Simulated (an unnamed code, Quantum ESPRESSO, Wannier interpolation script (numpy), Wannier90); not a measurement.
# Spin Hall response of SnSb

How well does SnSb turn a charge current into a spin current?

Method: PBE, plane waves, spinors with spin–orbit coupling; Wannier interpolation on the unnamed code's states.

## (1) Set-up

The structure is tetragonal, space group P4/mmm (No. 123). The conventional cell has a = 3.100 Å, b = 3.100 Å, c = 6.062 Å, α = 90.00°, β = 90.00°, γ = 90.00°. Nearest to Sn lie 2 Sb at 3.03 Å and 4 Sn at 3.10 Å. Nearest to Sb lie 2 Sn at 3.03 Å and 4 Sb at 3.10 Å. Farther neighbours are not listed.

Structure file:

```cif
data_structure
_symmetry_space_group_name_H-M 'P4/mmm'
_symmetry_Int_Tables_number 123
_cell_length_a 3.0998
_cell_length_b 3.0998
_cell_length_c 6.0622
_cell_angle_alpha 90.000
_cell_angle_beta 90.000
_cell_angle_gamma 90.000
_cell_volume 58.25
loop_
_atom_site_label
_atom_site_type_symbol
_atom_site_symmetry_multiplicity
_atom_site_Wyckoff_symbol
_atom_site_fract_x
_atom_site_fract_y
_atom_site_fract_z
_atom_site_occupancy
Sn1 Sn 1 a 0.00000 0.00000 0.00000 1
Sb1 Sb 1 b 0.00000 0.00000 0.50000 1
```

The cell is taken from the Materials Project. The cell comes from a database of computed structures and need not be a phase that has been made.

## (2) The state with spin–orbit coupling

A spin Hall current needs spin–orbit coupling here, so the states are spinors from the start. The run fixes the density and the energy scale for the windows of the Wannier step. A path through the zone is solved too, as a test for the model.

Input file input.yaml:

```yaml
crystal:
  lattice:
    - [3.09984644, 0.0, 0.0]
    - [0.0, 3.09984644, 0.0]
    - [0.0, 0.0, 6.06215699]
  atoms:
    - { symbol: Sn, position: [0.0, 0.0, 0.0] }
    - { symbol: Sb, position: [0.0, 0.0, 0.5] }
kpoints:
  mp_grid: { grid: [7, 7, 4] }
  band_path:
    path:
      - [0.0, 0.0, 0.0]
      - [0.0, 0.5, 0.0]
      - [0.5, 0.5, 0.0]
      - [0.0, 0.0, 0.0]
      - [0.0, 0.0, 0.5]
      - [0.0, 0.5, 0.5]
    npoints: 15
scf:
  occupations: { method: fermi_dirac, width: 0.05 }
  n_extra_bands: 9
  max_iter: 120
hamiltonian:
  xc: pbe
  pseudopotentials: { kind: nc_fr }
magnetization:
  noncollinear: true
  spin_orbit: true
basis:
  ecutwfc: 870.0
output:
  write_bands: true
  eigenvalues: true
checkpoint:
  write: ck
```

Started as:

```bash
> dft run input.yaml --threads 2 --pin off --max-ram 6144MiB --backend cpu --events-out ev --progress --plain --runs-dir out
```

Numbers of over 12 decimals in the logs are rounded to 6 here.

Log:

```text
Warning: basis.ecutwfc = 870 eV is below the records' recommended 1088.45545 eV, and the density's cutoff is lower with it unless basis.ecutrho_ratio is high enough to keep the records' density cutoff: compare with a run at a higher cutoff
scf.n_extra_bands = 9 over 29 filled bands (N_el = 29.0): the run solves 38 bands
Engine: dft, aarch64-unknown-linux-gnu
Pseudopotentials: kind: nc_fr
Pseudopotential: Sn, nc_fr, valence charge 14, recommended cutoff 979.609905 eV (normal), Sn.nc_fr.paw (PseudoDojo's, or run here from an input of PseudoDojo's: the run reads no file of this project's for it)
Pseudopotential: Sb, nc_fr, valence charge 15, recommended cutoff 1088.45545 eV (normal), Sb.nc_fr.paw (PseudoDojo's, or run here from an input of PseudoDojo's: the run reads no file of this project's for it)
Functional definition: PBE
  parameter kappa = 0.804
  parameter beta = 0.066725
  exchange = pbe_x(kappa = kappa, mu = beta*pi^2/3)
  correlation = pbe_c(beta = beta)
non-collinear run that drives no moment, with spin-orbit: no starting moment large enough to seed its density (crystal.atoms[].spin), no starting occupations that ask for one, no magnetisation constraint and no magnetic field, so the semilocal B_xc is pinned to zero
Crystal: 2 atoms, lattice volume = 58.252 Å³
Basis set: ecut = 870 eV, 3429 PW (Γ)
Bands: 38, of which v1, the nominal top of the filled ones, is band 29 counted from 1 (28 counted from 0)
Symmetry: 16 space group operations + 16 with time reversal
Magnetic group: BNS 123.340 (UNI 1000), of the structure as read, at distance tolerance 3.9e-5 Å
k-points: 30 of 196
Projection manifold: j_resolved (fully-relativistic pseudo-atomic orbitals)
Non-local potential: Sn, projectors of the file, l = 0: 2, l = 1: 4, l = 2: 4, l = 3: 4
Non-local potential: Sb, projectors of the file, l = 0: 2, l = 1: 4, l = 2: 4, l = 3: 4
Initial density: superposition of atomic densities (chi_scale 0.1, normalization cell, long waves kept (reshape's long-wave potential 0.02 eV rms))
Initial wavefunctions: pseudopotential atomic-orbital guess
Functional: x = pbe(κ = 0.804, μ = 0.219515), c = pbe(β = 0.066725)
SCF iter   1: F=—  HF=-4617.229010 eV  |F-HF|=—  |Δ(HF+E_count)|=         —  Δρ=1.54e-2  dr2=3.19e-1  dr2_m=0.00e0 (ungated)  ethr=3.10e-3  |M|=0.00e0 ∫|m|=0.00e0 μB  |m|>n=0.0e0 m-floor=0.0e0 τ_xc=0.0e0  β_m=0.30  ⟨swp⟩=9.4  Hψ=2997  notcnv=0  defer=2
preconditioner: auto → Kerker (q_TF=auto, 2.429 Å⁻¹)  [metal: Δε(μ)=0.029 eV  Ē_g=8.919 eV  σ=0.050 eV  W_gap=0.14  n_scr=16 (ndim 8)  ℏωp=14.6 eV  f_vac=0.000  D(μ)=1.56/eV (n_scr^D=8)]
spin=Noncollinear: Kerker preconditioning applied to the charge; magnetization (m_x, m_y, m_z) channels mix plain (no charge-response kernel on spin).
SCF iter   2: F=—  HF=-4617.209964 eV  |F-HF|=—  |Δ(HF+E_count)|=   1.90e-2  Δρ=1.19e-2  dr2=1.84e-1  dr2_m=0.00e0 (ungated)  ethr=1.10e-3  |M|=0.00e0 ∫|m|=0.00e0 μB  |m|>n=0.0e0 m-floor=0.0e0 τ_xc=0.0e0  β_m=0.64  ⟨swp⟩=1.2  Hψ=699  notcnv=0  defer=8
SCF iter   3: F=—  HF=-4617.187285 eV  |F-HF|=—  |Δ(HF+E_count)|=   2.27e-2  Δρ=2.39e-3  dr2=3.17e-3  dr2_m=0.00e0 (ungated)  ethr=6.35e-4  |M|=0.00e0 ∫|m|=0.00e0 μB  |m|>n=0.0e0 m-floor=0.0e0 τ_xc=0.0e0  β_m=0.82  ⟨swp⟩=3.3  Hψ=944  notcnv=0  defer=14
SCF iter   4: F=—  HF=-4617.187724 eV  |F-HF|=—  |Δ(HF+E_count)|=   4.39e-4  Δρ=7.91e-4  dr2=6.52e-4  dr2_m=0.00e0 (ungated)  ethr=1.09e-5  |M|=0.00e0 ∫|m|=0.00e0 μB  |m|>n=0.0e0 m-floor=0.0e0 τ_xc=0.0e0  β_m=0.91  ⟨swp⟩=2.8  Hψ=1042  notcnv=0  defer=58
SCF iter   5: F=—  HF=-4617.187885 eV  |F-HF|=—  |Δ(HF+E_count)|=   1.61e-4  Δρ=2.57e-4  dr2=5.53e-5  dr2_m=0.00e0 (ungated)  ethr=2.25e-6  |M|=0.00e0 ∫|m|=0.00e0 μB  |m|>n=0.0e0 m-floor=0.0e0 τ_xc=0.0e0  β_m=0.96  ⟨swp⟩=2.0  Hψ=660  notcnv=0  defer=58
SCF iter   6: F=—  HF=-4617.187896 eV  |F-HF|=—  |Δ(HF+E_count)|=   1.09e-5  Δρ=6.21e-5  dr2=1.48e-6  dr2_m=0.00e0 (ungated)  ethr=1.91e-7  |M|=0.00e0 ∫|m|=0.00e0 μB  |m|>n=0.0e0 m-floor=0.0e0 τ_xc=0.0e0  β_m=0.98  ⟨swp⟩=2.0  Hψ=683  notcnv=0  defer=68
SCF iter   7: F=-4617.187896 eV  HF=-4617.187896 eV  |F-HF|=6.25e-8  |Δ(HF+E_count)|=   5.66e-7  Δρ=2.31e-5  dr2=9.44e-8  dr2_m=0.00e0 (ungated)  ethr=3.45e-10  |M|=0.00e0 ∫|m|=0.00e0 μB  |m|>n=0.0e0 m-floor=0.0e0 τ_xc=0.0e0  ⟨swp⟩=8.5  Hψ=2473  notcnv=0
SCF 1 converged in 7 iterations: F = -4617.187896 eV  dr2 = 9.44e-8
NSCF: frozen V_eff on 76 k-points
SCF converged after 7 iterations
Magnetization: |M| = 0.0000 μB,  M = (+0.0000, +0.0000, +0.0000) μB
Absolute magnetization: 0.0000 μB (∫|m|)
  site 0: m = (+0.0000, +0.0000, +0.0000) μB, |m| = 0.0000 μB  (R = 1.25 Å)
  site 1: m = (+0.0000, +0.0000, +0.0000) μB, |m| = 0.0000 μB  (R = 1.25 Å)
Free energy (F): -4617.187896 eV
Harris-Foulkes:  -4617.187896 eV  (|F-HF|=6.25e-8)
Internal energy: -4617.179286 eV  (E = F + TS)
E sigma→0 (E₀):  -4617.183591 eV
Entropy (-TS):   -0.008610 eV (-4.305 meV/atom)
Fermi energy:    10.340206 eV
--- Per-component energies (eV) ---
  E_band       = -247.287201
  E_kinetic    = 2725.727924
  E_local      = -2042.827029  (includes V_loc(G=0)·N_el)
  E_nonlocal   = -2370.981614
  E_hartree    = 1080.321708
  E_xc         = -1217.010190
  E_vxc        = -719.859854  (∫ρ·V_xc dr)
  E_ewald      = -2792.410086
  E_smearing   = -0.008610  (= −TS)
  E_closure    = -0.000000  (closes the sum)
  Σ components = -4617.187896   (vs F -4617.187896, Δ=0.00e0)
--- Band table (eV; the first three rows and the last of 30) ---
  k-point 0: bands = [... 25 lower, 5.1759, 13.6984, 13.6984, 14.4114, 14.4114, 15.2302, 15.2302, 16.8805, ... 5 higher]
  k-point 1: bands = [... 25 lower, 6.5751, 12.6055, 12.6055, 14.0287, 14.0287, 14.5905, 14.5905, 16.4674, ... 5 higher]
  k-point 2: bands = [... 25 lower, 9.0555, 9.6630, 9.6630, 14.1840, 14.1840, 14.8329, 14.8329, 16.0457, ... 5 higher]
  k-point 29: bands = [... 25 lower, 7.7035, 8.1800, 8.1800, 9.0982, 9.0982, 9.5424, 9.5424, 13.5347, ... 5 higher]
```

Wall time 43 s (2 threads of Arm Neoverse V2, shared host); peak memory 0.75 GiB.

The column dr2 measures how far the density is from self-consistency, as an energy; F and HF (Harris–Foulkes) agree once it is small.

Numbers from this step:

```
Fermi energy : 10.34 eV
```

The run, held to time reversal, converged; its Fermi energy lies at 10.34 eV on this program's zero.

The cutoff lies under the one recommended for these potentials, to save time; total energies need not be converged at it.

## (3) The Wannier set

The dense sums are done on a tight-binding model made from this coarse mesh. The frozen window covers the Fermi energy, where the model has to be best; the outer window reaches high to give the trial orbitals states to project on.

Trial orbitals: Sn 5s, Sn 5p, Sb 5s and Sb 5p (16 spinor functions). The windows are counted from the Fermi energy of the run before: outer to 12.3 eV above it, frozen to 1.5 eV.

input.yaml, the sections that differ from step 2:

```yaml
kpoints:
  mp_grid: { grid: [7, 7, 4] }
checkpoint:
  read: ck
  post_process_only: true
output:
  wannier:
    kmesh: [5, 5, 3]
    projections:
      - { species: Sn, l: s, shell: 5 }
      - { species: Sn, l: p, shell: 5 }
      - { species: Sb, l: s, shell: 5 }
      - { species: Sb, l: p, shell: 5 }
    seedname: w
    disentanglement:
      window: [-1.66, 22.66]
      frozen_window: [-1.66, 11.85]
      conv_tol: 1.0e-07
      mix: 1.0
    minimise: true
    conv_tol: 1.0e-05
    max_iter: 1500
    write_tb: true
# crystal, scf, hamiltonian, magnetization, basis: as in step 2
```

Log:

```text
[...]
Crystal: 2 atoms, lattice volume = 58.252 Å³
Basis set: ecut = 870 eV, 3429 PW (Γ)
Bands: 38, of which v1, the nominal top of the filled ones, is band 29 counted from 1 (28 counted from 0)
Symmetry: 16 space group operations + 16 with time reversal
[...]
k-points: 30 of 196
Projection manifold: j_resolved (fully-relativistic pseudo-atomic orbitals)
[...]
Stability of the state it starts from, as read at its close in the noncollinear treatment: not read negative (Ritz values of 1 − χ₀K, real part plus size of imaginary part, from 0.81 to 0.96, by its mixing steps under the symmetry group of the SCF that read it)
[...]
NSCF: frozen V_eff on 30 k-points
SCF 1: post-processed at a frozen density
[...]
WARN: eigensolver did not converge in 6 slots of this pass, the one above among them; of largest residual over every band (k=1): 2 band(s) unlocked (lowest unlocked band 36, counted from 0; max residual 1.79e-4 eV among the unlocked bands, 1.79e-4 eV over every band); of lowest unlocked band (k=0): band 36
the Wannier pass solved 15 of the 75 points of its mesh, and has the states at the others by symmetry: states obtained by the crystal's operations at points that were solved too leave a residual of 3.97e-13 eV (read by the count's bands and the next), within 6.67e-6 eV
[...]
post-processed at a frozen density (a non-self-consistent diagonalisation pass)
Frozen density: held to its close (this run's Kohn–Sham map moves it by 1.000 times the closing residual that it is held to, a close tighter than 2.5e-8 e/Å³ being held as that figure; up to 4 times is held)
Magnetization: |M| = 0.0000 μB,  M = (+0.0000, +0.0000, +0.0000) μB
Absolute magnetization: 0.0000 μB (∫|m|)
  site 0: m = (+0.0000, +0.0000, +0.0000) μB, |m| = 0.0000 μB  (R = 1.25 Å)
  site 1: m = (+0.0000, +0.0000, +0.0000) μB, |m| = 0.0000 μB  (R = 1.25 Å)
Free energy (F): -4617.187896 eV
[...]
Internal energy: -4617.179286 eV  (E = F + TS)
E sigma→0 (E₀):  -4617.183591 eV
Entropy (-TS):   -0.008610 eV (-4.305 meV/atom)
Fermi energy:    10.340206 eV
[...]
--- Band table (eV; the first three rows and the last of 30) ---
  k-point 0: bands = [... 25 lower, 5.1759, 13.6984, 13.6984, 14.4114, 14.4114, 15.2302, 15.2302, 16.8805, ... 5 higher]
  k-point 1: bands = [... 25 lower, 6.5751, 12.6055, 12.6055, 14.0287, 14.0287, 14.5905, 14.5905, 16.4674, ... 5 higher]
  k-point 2: bands = [... 25 lower, 9.0555, 9.6630, 9.6630, 14.1840, 14.1840, 14.8329, 14.8329, 16.0457, ... 5 higher]
  k-point 29: bands = [... 25 lower, 7.7035, 8.1800, 8.1800, 9.0982, 9.0982, 9.5424, 9.5424, 13.5347, ... 5 higher]
Wannier search: line search 1 of at most 1500: gauge-dependent spread (as the search counts it) 11.2743639 Å², largest recent change 2.0e0 Å² and fall left 1.0e-2 Å² against conv_tol 1.0e-5 Å², 0 stops escaped
```

Wall time 70 s (2 threads); peak memory 0.9 GiB; 2.3 min of CPU time.

Numbers from this step:

```yaml
gauge_invariant_spread: 24.97 Å²
total_spread: 31.33 Å²
line_searches_of_the_spread: 43
subspace_iterations: 19
mean_miss_of_frozen_states_between_mesh_points: 0.007480 eV
```

The run warns that some states missed the solver's threshold; the test on the path below shows whether that reached the model.

## (4) Interpolation on dense meshes

The spin Berry curvature peaks sharply where spin–orbit coupling splits states near the Fermi energy, so the sum is repeated on finer meshes, and a temperature smooths the occupation step.

A script picks the subspace from the projections, lowers the spread by a short descent, and takes spin and orbital operators from the orthonormalised projections. Pairs of states closer than 0.02 eV are damped in the spin and orbital sums (the key broadening serves the optics alone). Meshes are rounded to multiples of the Wannier mesh, and the results are averaged over the point group, which imposes its zeros and equalities. The tops of the windows are set anew from the energies on the Wannier mesh. 

Input file berry.in:

```
seed = w
model = projections
fermi_energy = 10.34021
temperature = 300
threads = 2
electrons = 9
meshes = 30 30 18  65 65 39  95 95 57
reduce_mesh = true
outer_window = -1.66 21.31
frozen_window = -1.66 13.28
subspace_iterations = 15
spread_steps = 150
start = atomic
broadening = 0.1
bands_file = bands.tsv
path = 0 0 0  0 0.5 0  0.5 0.5 0  0 0 0  0 0 0.5  0 0.5 0.5
check_window = 1.5
```

Started as:

```bash
> python berry.py berry.in
```

Log:

```text
Wannier interpolation of Berry-phase quantities

 bands 50, functions 16, k-points 75 (5 5 3), neighbours 6
 states in the outer window: 20 to 28; frozen: 6 to 14
 subspace: Omega_I = 25.1796 A^2 after 14 iterations; least singular value of the projections 4.09e-01; spread descent 15 steps; share on the trial orbitals 0.9955
 total spread 36.4181 A^2
   n      centre (A)                     spread (A^2)
   1    0.0000    0.0000    0.0000     1.6603
   2    0.0000    0.0000    0.0000     1.6603
   3    0.0000    0.0000    0.0000     2.7202
   4    0.0000    0.0000    0.0000     2.7202
   5    0.0000    0.0000    0.0000     2.6258
   6    0.0000    0.0000    0.0000     2.6258
[...]
sums are averaged over 32 operations of the point group (16 with time reversal)
 Fermi level of the model for 9 electrons at 300 K: 10.1908 eV (-149 meV from the typed one)

 bands on the path within 1.5 eV of the Fermi level: miss against the run's own, r.m.s. 158.7 meV, largest 349 meV (378 levels)
 model ready after 3 s

 anomalous Hall conductivity at the Fermi level (S/cm)
   mesh            T = 0: yz          zx          xy    |  T: yz          zx          xy       seconds   points summed
   30   30   18          0.0         0.0         0.0  |         0.0         0.0         0.0       3.7     16200
   65   65   39          0.0         0.0         0.0  |         0.0         0.0         0.0       3.4     14700
   95   95   57          0.0         0.0         0.0  |         0.0         0.0         0.0       9.3     41250
 mesh 30 30 18: spin Hall z:xy x:yz y:zx    -187.6    -194.1    -231.3; orbital    -692.4    -830.1    -988.7; Nernst   0.000   0.000   0.000
 mesh 65 65 39: spin Hall z:xy x:yz y:zx    -208.9    -209.7    -251.6; orbital    -747.8    -820.7    -981.3; Nernst   0.000   0.000   0.000
 mesh 95 95 57: spin Hall z:xy x:yz y:zx    -204.1    -211.6    -254.5; orbital    -775.7    -823.6   -1049.0; Nernst   0.000   0.000   0.000
 largest part removed by the averaging on the shifted mesh 30 30 18 (noise of model and mesh): ahc 0, shc 45, ohc 62

 at the Fermi level, T = 300 K: states below 9.000, density of states 1.162 /eV a cell
[...]
plasma energies xx yy zz (eV):   10.086   10.086    8.859
[...]
spin Hall conductivity ((hbar/e) S/cm); rows current, columns field
   x         0.0        0.0        0.0
             0.0        0.0     -211.6
             0.0      254.5        0.0
   y         0.0        0.0      211.6
             0.0        0.0        0.0
          -254.5        0.0        0.0
   z         0.0     -204.1        0.0
           204.1        0.0        0.0
             0.0        0.0        0.0
 orbital (atom-centred) Hall conductivity ((hbar/e) S/cm); rows current, columns field
   x         0.0        0.0        0.0
             0.0        0.0     -823.6
             0.0     1049.0        0.0
   y         0.0        0.0      823.6
             0.0        0.0        0.0
         -1049.0        0.0        0.0
   z         0.0     -775.7        0.0
           775.7        0.0        0.0
             0.0        0.0        0.0
[...]
done after 20 s
```

It took 20 s on 2 threads; peak memory 0.14 GiB.

The model misses the run's bands near the Fermi energy by more than 50 meV r.m.s. or 400 meV, so its sums are not taken as properties.

Numbers from this step:

```yaml
least_singular_value_of_the_projections: 0.4085
miss_along_the_path_near_the_fermi_energy_r_m_s: 0.1587 eV
miss_along_the_path_near_the_fermi_energy_largest: 0.3488 eV
```

## (5) Results

```
Hall conductivities : none obtained
```

What this shows: No Hall value is taken from this chain: the model missed its limits, as told above.

[Logs and program files are shortened in this print: banners, set-up blocks, solver, clock and traceback lines can be left out without a mark of their own.]

[Logs are printed without paths, hosts, clocks, repeated set-up lines and the standing remarks that a program may print on its own settings, such as how far it seeks lower states.]

[Hosts, paths, dates, database ids (printed as entryN), source tags and the programs' standing remarks are cut or masked in the printed files.]

[Where a cell is said to come from a database of computed structures, the database is the Materials Project.]

[Lattice constants of own cells that a recipe calls measured were typed without a cited source.]

[This study's Quantum ESPRESSO runs used version 7.5.]
